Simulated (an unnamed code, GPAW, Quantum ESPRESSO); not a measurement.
# Monolayer MgCl2: surface electronic structure, part 7 of 9

Aim: the bands that angle-resolved photoemission would see on monolayer MgCl2, and the vacuum level.

unnamed code, Quantum ESPRESSO 7.5 and GPAW 26.7.0; DFT, LDA, plane-wave PAW, default files, scalar-relativistic (the session's first sound run).

So far. Step 4 (Layer-resolved bands, DOS and potential): The largest force component on a free atom is 0.048 eV/Å, a little over the usual target of 0.03 eV/Å.

## Step 9: GPAW, plane waves

This step: DFT, LDA, PAW datasets of GPAW, plane waves, scalar-relativistic (GPAW 26.7.0).

GPAW, with its own PAW datasets and plane waves, is a further check on the main run's cell.

The input, run.py:

```python
import json
import numpy as np
from ase import Atoms
from ase.parallel import paropen
from gpaw import GPAW, PW, FermiDirac, Mixer, MixerDif, setup_paths

atoms = Atoms(['Cl', 'Mg', 'Cl'],
              cell=[[3.933483, 0.0, 0.0], [0.0, 3.933483, 0.0], [0.0, 0.0, 17.661943]],
              scaled_positions=[[0.0, 0.5, 0.57129], [0.5, 0.5, 0.5], [0.5, 0.0, 0.42871]],
              pbc=(True, True, True))
params = dict(mode=PW(420),
              xc='LDA',
              kpts={'size': (8, 8, 1), 'gamma': True},
              occupations=FermiDirac(0.02),
              nbands=-8,
              maxiter=200,
              txt='gs.txt',
              mixer=Mixer(0.05, 8, 80))
atoms.calc = calc = GPAW(**params)
atoms.get_potential_energy()
ef = calc.get_fermi_level()
nk, ns = len(calc.get_ibz_k_points()), calc.get_number_of_spins()
out = dict(free=atoms.get_potential_energy(force_consistent=True), ef=ef, nel=calc.get_number_of_electrons(), cell=atoms.cell[:], frac=atoms.get_scaled_positions(wrap=False),
           eig=[[calc.get_eigenvalues(k, s) for k in range(nk)] for s in range(ns)], forces=atoms.get_forces(apply_constraint=False))
out['v'] = calc.get_electrostatic_potential().mean(axis=(0, 1))
out['site_potential'] = calc.get_atomic_electrostatic_potentials()
dos = calc.dos(shift_fermi_level=False)
e = ef + np.arange(-30, 12, 0.05)
out['e'], out['dos'] = e - ef, dos.raw_dos(e, width=0.12)
kpts = [[0.5, 0.5, 0.0], [0.475, 0.475, 0.0], [0.45, 0.45, 0.0], [0.425, 0.425, 0.0], ..., [0.5, 0.464286, 0.0]]  # list cut here
bands = calc.fixed_density(kpts=kpts, symmetry='off', txt='bands.txt', convergence={'bands': -2})
out['band_e'] = [[bands.get_eigenvalues(k, s) for k in range(len(kpts))] for s in range(ns)]
bands.write('bands.gpw', mode='all')
with paropen('out.json', 'w') as f:
    json.dump(out, f, default=lambda a: a.tolist())
```

Run with:

```
> OMP_NUM_THREADS=1 mpirun -n 4 gpaw python run.py > run.log
```

The program printed:

```text
__  _  _
 | _ |_)|_||  |
 |__||  | ||/\| - 26.7.0

units:  Angstrom and eV
cores:  4
OpenMP: True

Versions:

Paths:

Git-hashes:

OMP_NUM_THREADS: 1

Environment variables:
  GPAW_CPUPY:          False
  GPAW_DEBUG:          False
  GPAW_MPI_BACKEND:    cgpaw
  GPAW_MPI_OPTIONS:    None
  GPAW_NO_C_EXTENSION: False
  GPAW_NO_GPU_MPI:     False
  GPAW_TRACE:          False
  GPAW_USE_GPUS:       False

Input parameters:
  mode=PW(ecut=420.0),
  kpts=MonkhorstPack(size=(8, 8, 1), gamma=True),
  maxiter=200,
  mixer=Pulay(name='pulay', nmaxold=8, beta=0.05, weight=80, sigma=0.015, g_ss=None),
  nbands=-8,
  occupations=Occupations(name='fermi-dirac', width=0.02, fixmagmom=False),
  xc=XC(name='LDA')

Diagonalizing LCAO Hamiltonian
Converting LCAO to pw mode
   .---------.
  /|         |
 * |         |
 | |         |
 | |         |
 | |         |
 | |         |
 | |         |
 | |         |
 | |         |
 |Cl         |
 | |         |
 | |   Mg    |
 | |         |
 | |         |
 | |  Cl     |
 | |         |
 | |         |
 | |         |
 | |         |
 | |         |
 | |         |
 | .---------.
 |/         /
 *---------*

Atoms  # Å, Bohr magnetons
|   | symbol |        x |        y |         z |    initial magnetic moments |
|---|--------|----------|----------|-----------|-----------------------------|
| 0 |     Cl | 0.000000 | 1.966741 | 10.090091 | ( 0.0000,  0.0000,  0.0000) |
| 1 |     Mg | 1.966741 | 1.966741 |  8.830972 | ( 0.0000,  0.0000,  0.0000) |
| 2 |     Cl | 1.966741 | 0.000000 |  7.571852 | ( 0.0000,  0.0000,  0.0000) |

Unit cell  # Å
| periodic |        x |        y |         z |   lengths |    angles |
|----------|----------|----------|-----------|-----------|-----------|
|      yes | 3.933483 | 0.000000 |  0.000000 |  3.933483 | 90.000000 |
|      yes | 0.000000 | 3.933483 |  0.000000 |  3.933483 | 90.000000 |
|      yes | 0.000000 | 0.000000 | 17.661943 | 17.661943 | 90.000000 |

Number of symmetries: 8
Symmetry operations  # r_c * U_cc + t_c -> r_c
|   | kind |            matrix            |
|---|------|------------------------------|
| 0 |  E   |  1, 0, 0,  0, 1, 0,  0, 0, 1 |
| 1 |  σ   |  1, 0, 0,  0,-1, 0,  0, 0, 1 |
| 2 |  C2  |  0, 1, 0,  1, 0, 0,  0, 0,-1 |
| 3 |  S4  |  0, 1, 0, -1, 0, 0,  0, 0,-1 |
| 4 |  S4  |  0,-1, 0,  1, 0, 0,  0, 0,-1 |
| 5 |  C2  |  0,-1, 0, -1, 0, 0,  0, 0,-1 |
| 6 |  σ   | -1, 0, 0,  0, 1, 0,  0, 0, 1 |
| 7 |  C2  | -1, 0, 0,  0,-1, 0,  0, 0, 1 |

BZ-sampling:
  Number of BZ points: 64
  Number of IBZ points: 15

  Monkhorst-Pack size: [8, 8, 1]
  Monkhorst-Pack shift: [0.0625, 0.0625, 0.0]

K-points  # in reciprocal-cell coordinates
|     |                                coordinates |     weight |
|-----|--------------------------------------------|------------|
|   0 | (  0.00000000,   0.00000000,   0.00000000) | 0.01562500 |
|   1 | (  0.12500000,   0.00000000,   0.00000000) | 0.06250000 |
|   2 | (  0.12500000,   0.12500000,   0.00000000) | 0.06250000 |
|   3 | (  0.25000000,   0.00000000,   0.00000000) | 0.06250000 |
|   4 | (  0.25000000,   0.12500000,   0.00000000) | 0.12500000 |
|   5 | (  0.25000000,   0.25000000,   0.00000000) | 0.06250000 |
|   6 | (  0.37500000,   0.00000000,   0.00000000) | 0.06250000 |
|   7 | (  0.37500000,   0.12500000,   0.00000000) | 0.12500000 |
|   8 | (  0.37500000,   0.25000000,   0.00000000) | 0.12500000 |
|   9 | (  0.37500000,   0.37500000,   0.00000000) | 0.06250000 |
| ... |                                            |            |
|  14 | (  0.50000000,   0.50000000,   0.00000000) | 0.01562500 |

Plane wave coefficients: 5379
Cutoff: 420.0 eV

Spin-components: 1 (collinear spins)
Bands:           20
Projectors:      15
Spin-degeneracy: 2
Datatype:        complex128

  Storage: CPU
  Wave functions: 25_819_200 bytes (6_454_800 per core)
  Projectors: 28_401_120 bytes (7_100_280 per core)

Parallelization:
  kpt:    4
  domain: 1
  band:   1

Density:
  Valence electrons: 24.0
  Components: 1
  Grid points: [20 20 84]
  Charge: 0.0  # |e|

Potential:
  Grid points: [20 20 84]

species:
  Cl:
    name:    Chlorine
    Z:       17.0
    valence: 7
    core:    10
    charge:  0.0  # [|e|]
    file:    Cl.LDA.gz
    compensation charges:
      type: gauss
      rc: 0.25  # [Å]
      lmax: 2
    cutoffs:
      filter: 1.40  # [Å]
      core: 1.49  # [Å]
    projectors
    | kind |    occ | energy [eV] | rcut [Å] |
    |------|--------|-------------|----------|
    |   3s |  2.000 |     -20.688 |    0.794 |
    |   3p |  5.000 |      -8.701 |    0.794 |
    |    s |        |       6.523 |    0.794 |
    |    p |        |      18.511 |    0.794 |
    |    d |        |       0.000 |    0.794 |

    Using partial waves for Cl as LCAO basis

  Mg:
    name:    Magnesium
    Z:       12.0
    valence: 10
    core:    2
    charge:  0.0  # [|e|]
    file:    Mg.LDA.gz
    compensation charges:
      type: gauss
      rc: 0.33  # [Å]
      lmax: 2
    cutoffs:
      filter: 1.86  # [Å]
      core: 0.54  # [Å]
    projectors
    | kind |    occ | energy [eV] | rcut [Å] |
    |------|--------|-------------|----------|
    |   2s |  2.000 |     -79.291 |    1.090 |
    |   3s |  2.000 |      -4.782 |    1.090 |
    |   2p |  6.000 |     -46.725 |    1.085 |
    |   3p |  0.000 |      -1.374 |    1.085 |
    |    d |        |       0.000 |    1.037 |

    Using partial waves for Mg as LCAO basis

Reference energy: -30465.489283  # eV

eigensolver:
  PPCG
  Converge bands: occupied
  niter=2

density mixing:
  Pulay-Mixer
  Linear mixing parameters: 0.05
  Old densities: 8
  Fourier metric: weight=80, sigma=0.015

occupation numbers:
  Fermi-Dirac:
    width: 0.0200  # eV

poisson solver:
  ecut: 3360.0  # eV

xc functional:
  name: None

convergence criteria:
- Maximum [total energy] change in last 3 cyles: 0.0005 eV / valence electron
- Maximum integral of absolute [dens]ity change: 0.0001 electrons / valence electron
- Maximum integral of absolute [eigenst]ate change: 4e-08 eV^2 / valence electron
maximum number of iterations: 200

SCF iterations
|iter     |      energy | eigst |  dens |
|---------|-------------|-------|-------|
|iter:   1|  -11.820471 | -0.26 |       |
|iter:   2|  -11.758817 | -1.39 | -1.21 |
|iter:   3|  -11.456050 | -1.41 | -1.25 |
|iter:   4|  -11.440370 | -2.02 | -1.56 |
|iter:   5|  -11.437683 | -2.41 | -1.65 |
|iter:   6|  -11.434239c| -2.83 | -2.25 |
|iter:   7|  -11.432587c| -3.24 | -2.45 |
|iter:   8|  -11.432391c| -4.23 | -2.85 |
|iter:   9|  -11.432411c| -4.55 | -3.03 |
|iter:  10|  -11.432308c| -4.74 | -3.10 |
|iter:  11|  -11.432308c| -5.25 | -3.79 |
|iter:  12|  -11.432306c| -5.73 | -3.82 |
|iter:  13|  -11.432306c| -6.14 | -4.73c|
|iter:  14|  -11.432306c| -6.51 | -4.83c|
|iter:  15|  -11.432306c| -6.81 | -5.08c|
|iter:  16|  -11.432306c| -7.19 | -5.64c|
|iter:  17|  -11.432306c| -7.45c| -5.68c|

Converged in 17 steps
Energy contributions relative to reference atoms: (reference = -30465.489283)

Energy contributions:
  Kinetic:           9.932150
  Coulomb:          -9.633978
  Zero:             -0.078118
  External:          0.000000
  Xc:              -11.652359
  Entropy:          -0.000000
  Spinorbit:         0.000000
  ----------------------------
  Free energy:     -11.432306
  Extrapolated:    -11.432306

dipole moment: (-14.729020, -14.729020, 0.000021)  # |e|*Ang

Fermi level: -3.624
Eigenvalues  # (at kpt = [0.000, 0.000, 0.000])
| band index |      eig [eV] | occ [0-2] |
|------------|---------------|-----------|
|          0 |       -78.679 |     2.000 |
|        ... |               |           |
|          4 |       -19.026 |     2.000 |
|          5 |       -18.586 |     2.000 |
|          6 |        -7.825 |     2.000 |
|          7 |        -7.427 |     2.000 |
|          8 |        -7.427 |     2.000 |
|          9 |        -6.685 |     2.000 |
|         10 |        -6.119 |     2.000 |
|         11 |        -6.119 |     2.000 |
|         12 |        -0.865 |     0.000 |
|         13 |         0.256 |     0.000 |
|         14 |         1.884 |     0.000 |
|         15 |         1.912 |     0.000 |
|         16 |         2.496 |     0.000 |
|         17 |         3.231 |     0.000 |
|         18 |         3.808 |     0.000 |
|         19 |         4.764 |     0.000 |

Gap: 5.191 eV
Transition (v -> c):
  (s=0, k=10, n=11, [0.50, 0.00, 0.00]) -> (s=0, k=0, n=12, [0.00, 0.00, 0.00])
Direct/indirect transitions are different
Direct gap: 5.255 eV
Transition at: (s=0, k=0, n=11, [0.00, 0.00, 0.00])

Forces  # eV/Ang
|       x |       y |        z |
|---------|---------|----------|
| 0.00000 | 0.00000 |  0.05267 |  # Cl   0
| 0.00000 | 0.00000 |  0.00000 |  # Mg   1
| 0.00000 | 0.00000 | -0.05267 |  # Cl   2

```

Hardware: 4 MPI ranks of Intel Xeon Platinum 8488C (Sapphire Rapids), shared host.

This step gave:

| Property | Result |
| --- | --- |
| free energy | -11.43 eV |
| Fermi energy | -3.624 eV |
| gap on the k-mesh | 5.191 eV |
| ionisation potential, upper face | 8.215 eV |
| upper vacuum level less the lowest empty level (Kohn–Sham affinity) | 3.024 eV |
| ionisation potential, lower face | 8.215 eV |

A(k,E), total over k along the path and E. Zero: valence-band maximum.

Ten even steps from '_' (0.01 eV⁻¹) to '@' (3.14 eV⁻¹), each cell a mean:
```
==::..______::==::==--::..::--==::..--======::________..::==
________________==::..------....==--..______________________
__________________--==::..::==--____________________________
______________________::--::________________________________
____________________________________________________________
____________________________________________________________
____________________________________________________________
____________________________________________________________
____________________________________________________________
____________________________________________________________
____________________________________________________________
____________________________________________________________
....::--====++++**%%@@@@@@@@@@%%####********++++====--::....
##########%%@@@@%%##**++++++********####%%%%%%%%%%%%%%%%%%##
@@@@@@%%##**====--==++**##****++**************++--==**%%@@@@
**************##%%@@@@%%%%%%@@##++++++++++++++**%%%%##******
..........--==++==::....__....--====::....______............
==========::..____________________..--======================
....____________________________________________________....
____________________________________________________________
____________________________________________________________
____________________________________________________________
```
Columns: k along the path (Å⁻¹) from 0 to 2.73; rows upwards: E (eV) from -5.27 to 6.90.

Peaks of A(k,E) at the labelled points: for each region the eleven nearest the zero at most, each over 6 % of that point's highest, and the highest may be left out; weight and spread sum the levels within three half widths or 0.3 eV, so near peaks share levels. Peaks of the spectral function, the first 40 of 53 rows:

| point | weight on | E (eV) | A (1/eV) | weight near the peak | rms spread of levels (eV) |
| --- | --- | --- | --- | --- | --- |
| M | total | -2.99 | 3.231 | 1 | 0 |
| M | total | -1.79 | 3.467 | 1 | 0 |
| M | total | -1.37 | 3.676 | 1 | 0 |
| M | total | -0.91 | 6.621 | 2 | 0 |
| M | total | -0.39 | 3.468 | 1 | 0 |
| M | top | -2.99 | 1.073 | 0.332 | 0 |
| M | top | -1.79 | 1.366 | 0.399 | 0 |
| M | top | -1.37 | 1.288 | 0.353 | 0 |
| M | top | -0.91 | 1.915 | 0.57 | 0 |
| M | top | -0.39 | 1.402 | 0.414 | 0 |
| M | middle | -2.99 | 0.705 | 0.219 | 0 |
| M | middle | -1.79 | 0.376 | 0.098 | 0 |
| M | middle | -1.37 | 0.713 | 0.189 | 0 |
| M | middle | -0.91 | 2.13 | 0.661 | 0 |
| M | middle | -0.39 | 0.341 | 0.08 | 0 |
| Γ | total | -1.77 | 3.61 | 1 | 0 |
| Γ | total | -1.37 | 6.646 | 2 | 0 |
| Γ | total | -0.63 | 3.516 | 1 | 0 |
| Γ | total | -0.07 | 6.499 | 2 | 0 |
| Γ | total | 5.19 | 3.222 | 1 | 0 |
| Γ | total | 6.31 | 3.236 | 1 | 0 |
| Γ | top | -1.77 | 1.053 | 0.282 | 0 |
| Γ | top | -1.37 | 2.411 | 0.731 | 0 |
| Γ | top | -0.63 | 1.048 | 0.29 | 0 |
| Γ | top | -0.07 | 2.572 | 0.796 | 0 |
| Γ | top | 5.19 | 1.07 | 0.332 | 0 |
| Γ | top | 6.31 | 1.217 | 0.377 | 0 |
| Γ | middle | -1.77 | 1.206 | 0.357 | 0 |
| Γ | middle | -1.37 | 1.093 | 0.316 | 0 |
| Γ | middle | -0.63 | 1.018 | 0.305 | 0 |
| Γ | middle | -0.07 | 0.71 | 0.211 | 0 |
| Γ | middle | 5.19 | 0.702 | 0.219 | 0 |
| Γ | middle | 6.31 | 0.474 | 0.146 | 0 |
| X | total | -2.83 | 3.237 | 1 | 0 |
| X | total | -1.69 | 3.369 | 1 | 0 |
| X | total | -1.21 | 3.53 | 1 | 0 |
| X | total | -0.75 | 3.633 | 1 | 0 |
| X | total | -0.39 | 3.671 | 1 | 0 |
| X | total | -0.01 | 3.461 | 1 | 0 |
| X | total | 6.79 | 3.162 | 1 | 0 |

From the valence-band maximum. The planar mean, electrostatic potential by z:

```csv
z (Å),"planar mean, electrostatic potential (eV)"
0.0,8.21
0.5,8.21
1.0,8.21
1.5,8.21
2.0,8.21
2.5,8.21
3.0,8.21
3.5,8.21
4.0,8.21
4.5,8.21
5.0,8.21
5.5,8.19
6.0,8.06
6.5,7.38
7.0,3.80
7.5,-5.76
8.0,-0.983
8.5,0.218
9.0,-0.593
9.5,0.467
10.0,-6.08
10.5,1.06
11.0,6.75
11.5,7.95
12.0,8.17
12.5,8.21
13.0,8.21
13.5,8.21
14.0,8.21
14.5,8.21
15.0,8.21
15.5,8.21
16.0,8.21
16.5,8.21
17.0,8.21
17.5,8.21
```

The DOS has structure finer than the step of the table below, so its rows give means over 0.5 eV, whole bins alone (the curve runs from -14.2 to 7.98 eV). Peaks (eV: height): -12.52: 11.3, -2.72: 3.62, -1.42: 8.36, -0.72: 8.48, -0.12: 7.25, 7.18: 3.20, 7.88: 3.58.

The DOS by E, zero at the valence-band maximum; means over each step:

```csv
E (eV),DOS (states/eV/cell)
-13.5,3.5e-4
-13.0,1.82
-12.5,6.17
-12.0,0.0153
-11.5,0
-11.0,0
-10.5,0
-10.0,0
-9.5,0
-9.0,0
-8.5,0
-8.0,0
-7.5,0
-7.0,0
-6.5,0
-6.0,0
-5.5,0
-5.0,0
-4.5,0
-4.0,0
-3.5,2.8e-4
-3.0,1.27
-2.5,1.87
-2.0,1.81
-1.5,6.43
-1.0,3.53
-0.5,5.13
0.0,3.95
0.5,0.00596
1.0,0
1.5,0
2.0,0
2.5,0
3.0,0
3.5,0
4.0,0
4.5,0
5.0,0.0470
5.5,0.348
6.0,0.433
6.5,1.19
7.0,2.20
7.5,1.94
```

Levels are drawn here with a half width of 0.1 eV, so heights of A(k,E) don't compare between steps with other widths.

(Continued in part 8 of 9.)

[Logs are printed without paths, hosts, clocks, repeated set-up lines and the standing remarks that a program may print on its own settings, such as how far it seeks lower states.]

[Hosts, paths, dates, database ids (printed as entryN), source tags and the programs' standing remarks are cut or masked in the printed files.]

[Maps of the electrostatic potential energy from the unnamed code leave out the sawtooth potential of an applied field or a dipole correction, so their vacuum need not be flat; work functions include it.]
